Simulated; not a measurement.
**Angle-resolved view of monolayer T-CdI2**

How far below the vacuum do the levels of monolayer T-CdI2 lie, and where along the normal do they sit? Spin–orbit coupling is left out of the bands unless a step names it.

Main program and level: unnamed code; DFT, LDA, plane-wave PAW, default files, scalar-relativistic, in the first sound run; inputs show where later runs differ.

Most raw output is cut from this account.

### 1. Starting point

Symmetry: P-3m1, No. 164, trigonal system. Conventional cell: a = 4.244 Å, b = 4.244 Å, c = 6.859 Å, α = 90.00°, β = 90.00°, γ = 120.00°. Nearest to I lie 3 Cd at 2.99 Å. Nearest to Cd lie 6 I at 2.99 Å. Farther neighbours and most contacts between anions are not listed.

Coordinates:

```cif
data_structure
_symmetry_space_group_name_H-M 'P 1'
_symmetry_Int_Tables_number 1
_cell_length_a 4.2440
_cell_length_b 4.2440
_cell_length_c 6.8590
_cell_angle_alpha 90.000
_cell_angle_beta 90.000
_cell_angle_gamma 120.000
_cell_volume 106.99
loop_
_atom_site_label
_atom_site_type_symbol
_atom_site_fract_x
_atom_site_fract_y
_atom_site_fract_z
_atom_site_occupancy
I1 I 0.66667 0.33333 0.75080 1
I2 I 0.33333 0.66667 0.24920 1
Cd3 Cd 0.00000 0.00000 0.00000 1
```

### 2. The crystal that the slab is cut from

The crystal itself, as given and without relaxation, is the reference for what the surface changes.

input.yaml

```yaml
crystal:
  lattice:
    - [4.244, 0.0, 0.0]
    - [-2.122, 3.6754118137, 0.0]
    - [0.0, 0.0, 6.859]
  atoms:
    - { symbol: I, position: [0.6666666667, 0.3333333333, 0.7508] }
    - { symbol: I, position: [0.3333333333, 0.6666666667, 0.2492] }
    - { symbol: Cd, position: [0.0, 0.0, 0.0] }
kpoints:
  mp_grid: { grid: [6, 6, 4] }
scf:
  occupations: { method: fermi_dirac, width: 0.02 }
  n_extra_bands: 12
hamiltonian:
  xc: lda
  pseudopotentials: { kind: paw }
output:
  forces: true
  stress: true
  efg: { contact_densities: true }
  dos:
    projected: true
    de: 0.05
    e_range: [-30, 12]
    nscf_kmesh: { grid: [12, 12, 6] }
```

Launch:

```console
$ dft run input.yaml --threads 2 --pin off --max-ram 4096MiB --backend cpu --events-out ev --progress --plain --runs-dir out
```

Wall time 19 s (2 threads of Arm Neoverse N1, shared host); peak memory 0.46 GiB.

Numbers from this step:

```yaml
free_energy: -22831.1841 eV
fermi_energy: 7.062 eV
symmetry_operations: 12
pressure: -1.835 GPa
gap_on_the_k_mesh: 2.213 eV
zero_of_energy: valence-band maximum
share_of_occupied_states_in_no_projected_shell: 0.0097 of the occupied states in the window
```

This run's widths, added to any smearing of the DOS itself: Gaussian 0.6 eV, Lorentzian 0.2 eV plus 0.03 an eV of depth. Table of intensity by binding energy, zero at the valence-band maximum; values in % of the maximum within 13 eV:

```
binding energy (eV)  21.2 eV  60 eV  600 eV  1486.7 eV  5414.7 eV
                 -1     2.89  0.167   0.387      0.627       2.09
                  0     55.7   1.33    5.47      10.00       37.0
                  1     76.3   1.53    7.25       13.5       50.8
                  2     61.5   1.19    5.83       10.9       41.4
                  3     31.1  0.922    3.44       6.16       23.4
                  4     22.7   1.27    3.56       5.98       23.3
                  5     2.40   1.42    1.62       1.82       3.29
                  6     2.30   4.34    4.43       4.52       5.25
                  7     20.4   56.0    56.1       56.1       56.6
                  8     11.8   31.9    32.0       32.0       32.6
                  9     1.39   3.32    3.46       3.61       5.07
                 10    0.582   1.29    1.66       2.03       5.88
                 11        -   1.55    4.42       7.24       37.6
                 12        -   1.77    6.52       11.2       61.4
                 13        -  0.403   0.934       1.45       7.04
```

The spectra weight each projected shell by its atomic cross section (Dirac–Hartree–Slater) and angular factor, for linear light with the analyser at 0° from the polarisation. Broadening, on top of any smearing of the DOS itself: a Gaussian of 0.6 eV and a Lorentzian of 0.2 eV plus 0.03 times the binding energy (full widths), Fermi edge at 20 K. Curves are cut 10 eV under the photon energy, above any shell that the free atom's threshold puts out of reach, or at the lower edge of the window: 10.5 eV at 21.2 eV, 13.7 eV at 60 eV, 13.7 eV at 600 eV, 13.7 eV at 1486.7 eV and 13.7 eV at 5414.7 eV. Dipole terms alone, which is rough above 3 keV; no background, satellites or final-state effects.

How the area divides among the shells (%):

```
shell  21.2 eV  60 eV  600 eV  1486.7 eV  5414.7 eV
 I 5s      0.0    1.7     8.0       12.1       30.6
 I 5p     87.5    2.2    14.8       24.0       40.8
Cd 5s      0.0    0.2     0.7        1.0        2.5
Cd 4d     12.3   95.9    76.4       62.8       26.0
```

### 3. Relaxing the atoms

System of this step: CdI2. The cell holds 3 atoms: 2 I and 1 Cd. Cell: a = 4.244 Å, b = 4.244 Å, c = 18.419 Å, α = 90.0°, β = 90.0°, γ = 120.0°. It derives from CdI2. How the cell was made: sheets cut from a layered crystal; 1 sheet. Regions: L1, 1 atom (1 I); L2, 1 atom (1 Cd); L3, 1 atom (1 I). Vacuum lies along c.

Levels and vacuum steps follow bond lengths, so the atoms are relaxed first. A dispersion term is on. Its parameters are those fitted for PBE, a rough choice beside LDA, which binds strongly by itself.

input.yaml

```yaml
crystal:
  lattice:
    - [4.244, 0.0, 0.0]
    - [-2.122, 3.675411814, 0.0]
    - [0.0, 0.0, 18.4185256]
  atoms:
    - { symbol: I, position: [0.333333333, 0.666666667, 0.592801283] }
    - { symbol: Cd, position: [0.0, 0.0, 0.5] }
    - { symbol: I, position: [0.666666667, 0.333333333, 0.407198717] }
kpoints:
  mp_grid: { grid: [6, 6, 1] }
scf:
  occupations: { method: fermi_dirac, width: 0.02 }
  n_extra_bands: 8
hamiltonian:
  xc: lda
  pseudopotentials: { kind: paw }
  dispersion: d3bj
output:
  forces: true
  write_potential: true
  volumetric_format: []
relax:
  f_tol: 0.03
  max_steps: 45
```

Run time: 12 s. Hardware: 2 threads; peak memory 0.48 GiB.

The steps of the relaxation:

```
step  energy less that of the first step (eV)  largest force component (eV/Å)
   1                                   0.0000                          0.3802
   2                                  -0.0115                          0.3183
   3                                  -0.0285                          0.0348
   4                                  -0.0287                          0.0000
```

Forces are held to the 12 operations that the run works with; a distortion that breaks them can't arise in this run.

The atoms that moved most (Å):

```
atom     dx     dy      dz  length
  I3  0.000  0.000   0.074   0.074
  I1  0.000  0.000  -0.074   0.074
```

Final coordinates:

```xyz
3
Lattice="4.2440 0.0000 0.0000 -2.1220 3.6754 0.0000 0.0000 0.0000 18.4185" Properties=species:S:1:pos:R:3
I     0.0000    2.4503   10.8448
Cd    0.0000    0.0000    9.2093
I     2.1220    1.2251    7.5737
```

This step gave:

```yaml
free_energy: -22831.8469 eV
fermi_energy: -0.6603 eV
gap_on_the_k_mesh: 2.482 eV
ionisation_potential_upper_face: 6.535 eV
upper_vacuum_level_less_the_lowest_empty_level_kohn_sham_affinity: 4.053 eV
ionisation_potential_lower_face: 6.535 eV
```

The relaxation ends 9.6 meV an atom lower, with a largest force component of 3.5e-5 eV/Å.

### 4. Bands by layer

The main run: bands along the zone's path, the projected DOS and the planar potential.

input.yaml

```yaml
crystal:
  lattice:
    - [4.2440000002, 0.0, 0.0]
    - [-2.1220000001, 3.6754118138, 0.0]
    - [0.0, 0.0, 18.4185256]
  atoms:
    - { symbol: I, position: [0.3333333333, 0.6666666667, 0.5888002661] }
    - { symbol: Cd, position: [0.0, 0.0, 0.5] }
    - { symbol: I, position: [0.6666666667, 0.3333333333, 0.4111997339] }
kpoints:
  mp_grid: { grid: [6, 6, 1] }
scf:
  occupations: { method: fermi_dirac, width: 0.02 }
  n_extra_bands: 8
hamiltonian:
  xc: lda
  pseudopotentials: { kind: paw }
output:
  forces: true
  write_potential: true
  volumetric_format: []
  efg: { contact_densities: true }
  dos:
    projected: true
    de: 0.05
    e_range: [-30, 12]
    method: { smearing: { sigma: 0.12, scheme: gaussian } }
  eigenstates:
    kpoints:
      - [0.33333333, 0.33333333, 0.0]
      - [0.31666667, 0.31666667, 0.0]
      - [0.3, 0.3, 0.0]
      - [0.28333333, 0.28333333, 0.0]
      - [0.26666667, 0.26666667, 0.0]
      - [0.25, 0.25, 0.0]
      # [... 40 more points ...]
      - [0.36666667, 0.26666667, 0.0]
      - [0.35, 0.3, 0.0]
    e_range: [-8.0, 6.0]
    unfold:
      supercell_matrix: [[1, 0, 0], [0, 1, 0], [0, 0, 1]]
      layers:
        axis: 3
        edges: [0.190026, 0.430399, 0.453599, 0.546401, 0.569601, 0.809974]
```

It took 23 s on 2 threads; peak memory 0.58 GiB.

Numbers from this step:

```
free energy                                    : -22831.0811 eV
Fermi energy                                   : -0.6604 eV
share of occupied states in no projected shell : 0.0098 of the occupied states in the window
```

A(k,E), total over k along the path and E. Zero: valence-band maximum.

Ten even steps from '_' (0.02 eV⁻¹) to '@' (4.26 eV⁻¹), each cell a mean:
```
----------======--==**@@@@@@##++====----::--------::--====--
______....::--++++----::::::----::................::..______
________________..::::..__..::::::::::::::::::::::__________
____________________..::::::....____________________________
__________..........__________......________________________
::::::::::::......::::::..::::::..::::::..________..::::::::
______________________......__________..::::::::::::..______
____________________________________________________________
____________________________________________________________
____________________________________________________________
________..........::--======--::::::::..............________
====------==++******##%%%%%%%%**++================++========
::::::----====--==**++------++******==--::::..........::::::
....::--::::--====..__________..------====++++++++==--::....
++====--====--::__________________::::::..........::--====++
====----::..________________________..::::::......::::--====
______......::::::::::::::::::::::::::........::::......____
::::::::::::..______________________..::::::::::::::::::::::
____________________________________________________________
____________________________________________________________
____________________________________________________________
____________________________________________________________
```
Columns: k along the path (Å⁻¹) from 0 to 2.34; rows upwards: E (eV) from -6.45 to 6.33.

A(k,E), top over k along the path and E. Zero: valence-band maximum.

Values in eV⁻¹, 12 rows by 16 columns, each cell a mean:
```
0.26 0.26 0.37 0.55 0.54 0.56 0.65 0.62 0.51 0.38 0.30 0.29 0.31 0.34 0.35 0.27
0.03 0.03 0.05 0.08 0.18 0.25 0.19 0.22 0.25 0.22 0.20 0.21 0.21 0.12 0.04 0.03
0.16 0.15 0.16 0.17 0.17 0.14 0.13 0.12 0.17 0.14 0.07 0.04 0.04 0.04 0.10 0.15
0.08 0.08 0.06 0.05 0.05 0.11 0.17 0.15 0.07 0.08 0.16 0.18 0.18 0.19 0.14 0.08
0.02 0.02 0.02 0.03 0.03 0.04 0.05 0.05 0.04 0.03 0.03 0.04 0.05 0.04 0.03 0.02
0.07 0.08 0.10 0.11 0.16 0.28 0.41 0.34 0.25 0.21 0.18 0.17 0.16 0.11 0.08 0.07
0.47 0.48 0.55 0.69 0.79 0.98 0.92 0.97 0.89 0.68 0.50 0.46 0.46 0.49 0.48 0.47
0.33 0.39 0.42 0.46 0.41 0.14 0.09 0.10 0.25 0.42 0.46 0.46 0.45 0.46 0.41 0.33
0.45 0.38 0.28 0.15 0.11 0.11 0.11 0.11 0.11 0.13 0.24 0.25 0.24 0.26 0.35 0.45
0.18 0.18 0.18 0.16 0.13 0.12 0.12 0.12 0.13 0.15 0.18 0.20 0.20 0.20 0.18 0.18
0.03 0.03 0.02 0.02 0.01 0.01 0.01 0.01 0.01 0.02 0.02 0.03 0.04 0.04 0.03 0.03
0.01 0.01 0.01 0.01 0.01 0.01 0.01 0.01 0.01 0.01 0.01 0.01 0.01 0.01 0.01 0.01
```
Columns: k along the path (Å⁻¹) from 0 to 2.34; rows upwards: E (eV) from -6.45 to 6.33.

A(k,E), middle over k along the path and E. Zero: valence-band maximum.

Values in eV⁻¹, 12 rows by 16 columns, each cell a mean:
```
0.40 0.36 0.42 0.52 0.48 0.57 0.74 0.67 0.43 0.28 0.25 0.25 0.26 0.31 0.45 0.41
0.04 0.04 0.06 0.08 0.18 0.25 0.18 0.22 0.25 0.21 0.18 0.18 0.18 0.11 0.04 0.04
0.21 0.22 0.25 0.28 0.28 0.19 0.14 0.15 0.25 0.24 0.09 0.05 0.04 0.05 0.13 0.21
0.11 0.11 0.09 0.07 0.06 0.15 0.25 0.21 0.09 0.12 0.26 0.29 0.28 0.28 0.19 0.11
0.02 0.02 0.02 0.02 0.02 0.03 0.04 0.03 0.03 0.03 0.03 0.04 0.05 0.04 0.03 0.02
0.05 0.06 0.07 0.07 0.08 0.13 0.19 0.16 0.11 0.09 0.09 0.09 0.09 0.07 0.06 0.05
0.34 0.32 0.33 0.38 0.44 0.54 0.48 0.52 0.51 0.42 0.34 0.32 0.31 0.31 0.33 0.34
0.20 0.28 0.35 0.38 0.30 0.09 0.06 0.07 0.18 0.30 0.32 0.36 0.38 0.39 0.32 0.20
0.44 0.36 0.25 0.15 0.15 0.16 0.16 0.16 0.16 0.15 0.23 0.22 0.20 0.22 0.31 0.43
0.30 0.30 0.29 0.26 0.22 0.20 0.19 0.19 0.21 0.25 0.28 0.30 0.30 0.30 0.30 0.30
0.05 0.04 0.03 0.02 0.02 0.02 0.02 0.02 0.02 0.02 0.03 0.04 0.05 0.05 0.05 0.05
0.01 0.01 0.01 0.01 0.01 0.01 0.01 0.01 0.01 0.01 0.01 0.01 0.01 0.01 0.01 0.01
```
Columns: k along the path (Å⁻¹) from 0 to 2.34; rows upwards: E (eV) from -6.45 to 6.33.

Peaks of A(k,E) at the labelled points: for each region the eleven nearest the zero at most, each over 6 % of that point's highest, and the highest may be left out; weight and spread sum the levels within three half widths or 0.3 eV, so near peaks share levels. Peaks of the spectral function, the first 40 of 56 rows:

```
point  weight on  E (eV)  A (1/eV)  weight near the peak  rms spread of levels (eV)
    K      total   -3.95     1.677                     1                          0
    K      total   -2.45     3.595                     3                       0.18
    K      total   -0.51     3.252                     2                          0
    K      total    3.29     1.621                     1                          0
    K      total    6.33     3.196                     2                          0
    K        top   -3.95     0.348                 0.203                          0
    K        top   -2.45         1                 0.889                      0.187
    K        top   -2.11     0.771                 0.889                      0.187
    K        top   -0.51      1.02                 0.629                          0
    K        top    3.29     0.436                 0.269                          0
    K        top    6.33     0.818                 0.511                          0
    K     middle   -3.95     0.627                  0.38                          0
    K     middle   -2.47     1.008                 0.701                      0.134
    K     middle   -0.51     0.748                 0.459                          0
    K     middle    3.29     0.586                 0.363                          0
    K     middle    6.33     1.267                 0.794                          0
    Γ      total   -3.31     1.632                     1                          0
    Γ      total   -0.33     4.377                     5                       0.27
    Γ      total   -0.05     4.193                     4                       0.17
    Γ      total    2.85     1.683                     1                          0
    Γ      total    4.29      1.72                     1                          0
    Γ      total    6.13     6.426                     4                      0.009
    Γ        top   -3.31     0.396                 0.241                          0
    Γ        top   -0.33     1.458                 1.641                      0.263
    Γ        top   -0.05     1.404                 1.346                       0.17
    Γ        top    2.85     0.378                 0.222                          0
    Γ        top    4.29      0.45                 0.263                          0
    Γ        top    6.13     1.535                 0.958                      0.011
    Γ     middle   -3.31     0.668                 0.415                          0
    Γ     middle   -0.71     0.531                 0.508                      0.194
    Γ     middle   -0.35     0.629                 0.813                      0.299
    Γ     middle   -0.05     0.633                 0.564                      0.169
    Γ     middle    2.85     0.571                 0.346                          0
    Γ     middle    4.29     0.413                 0.238                          0
    Γ     middle    6.11     1.744                 1.091                      0.004
    M      total   -4.03     1.684                     1                          0
    M      total   -3.03     1.725                     1                          0
    M      total   -1.51     3.304                     2                      0.008
    M      total   -0.27     2.597                     2                      0.106
    M      total    2.49     1.639                     1                          0
```

The DOS has structure finer than the step of the table below, so its rows give means over 1 eV, whole bins alone (the curve runs from -14.0 to 7.42 eV). Peaks (eV: height): total -11.5: 11.9, -7.4: 27.5, 6.3: 7.78, 7.0: 8.37; I 5p -2.8: 2.75, -2.0: 4.07, -1.5: 6.09, -0.6: 7.37; Cd 4d -7.4: 26.9; I 5s -11.5: 11.3; Cd 5s -4.0: 1.32, 2.5: 0.356, 3.0: 1.48, 3.4: 1.50.

* holds the states left over by the projection beside any projected weight of its own. Table of DOS by E, zero at the valence-band maximum; means over each step; values in states/eV/cell:

```
E (eV)   total     I 5p    Cd 4d     I 5s    Cd 5s   Cd 5p*
   -13       0        0        0   1.8e-5   4.0e-6        0
   -12    2.53   0.0194   0.0530     2.33    0.125  0.00374
   -11    1.47  0.00535   0.0534     1.40  0.00690  0.00269
   -10       0        0        0        0        0        0
    -9       0        0        0        0        0        0
    -8    1.64   0.0493     1.59  0.00638   7.2e-4  0.00191
    -7    8.36    0.143     8.11   0.0936  0.00548  0.00662
    -6       0        0        0        0        0        0
    -5       0        0        0        0        0        0
    -4    1.50    0.869   0.0208   0.0545    0.546   0.0108
    -3    1.63     1.38   0.0167   0.0486    0.138   0.0438
    -2    2.41     2.28   0.0232  0.00579  0.00955   0.0922
    -1    3.63     3.47   0.0547  0.00604  0.00971   0.0867
     0    2.83     2.74   0.0760   6.5e-4  0.00119   0.0145
     1       0        0        0        0        0        0
     2  0.0948   0.0337   2.1e-4   8.5e-4   0.0509  0.00918
     3    1.73    0.656  0.00183   0.0349    0.862    0.179
     4   0.225   0.0656   1.4e-4  0.00593   0.0831   0.0703
     5   0.839   0.0213   7.1e-5  0.00302   0.0262    0.788
     6    3.99   0.0960   6.8e-4  0.00304   0.0318     3.86
```

This run's widths, added to any smearing of the DOS itself: Gaussian 0.15 eV, Lorentzian 0.2 eV plus 0.08 an eV of depth. The intensity by binding energy, zero at the valence-band maximum; values in % of the maximum within 13 eV:

```
binding energy (eV)  21.2 eV  100 eV  1486.7 eV  5950 eV  9251.7 eV
                 -1     2.73    1.18      0.912     2.68       3.02
                  0     51.1    17.6       13.0     44.8       51.1
                  1     41.4    14.1       10.3     36.5       41.8
                  2     46.4    16.0       11.7     41.3       47.4
                  3     23.1    9.26       6.78     23.3       27.1
                  4     17.8    9.40       6.97     23.5       28.4
                  5     3.66    4.11       3.75     5.85       5.79
                  6     5.62    9.57       9.34     10.5       8.66
                  7     35.0    65.2       65.0     65.6       49.7
                  8     17.8    33.2       32.9     34.1       26.5
                  9     3.54    7.57       6.84     9.46       9.33
                 10     1.48    5.85       4.00     10.5       13.4
                 11        -    16.1       8.00     36.1       51.5
                 12        -    19.5       9.21     45.0       64.8
                 13        -    4.81       2.47     10.7       15.1
```

(Part 1 of 3 ends here.)

[Logs are printed without paths, hosts, clocks, repeated set-up lines and the standing remarks that a program may print on its own settings, such as how far it seeks lower states.]

[Hosts, paths, dates, database ids (printed as entryN), source tags and the programs' standing remarks are cut or masked in the printed files.]

[Maps of the electrostatic potential energy from the program leave out the sawtooth potential of an applied field or a dipole correction, so their vacuum need not be flat; work functions include it.]
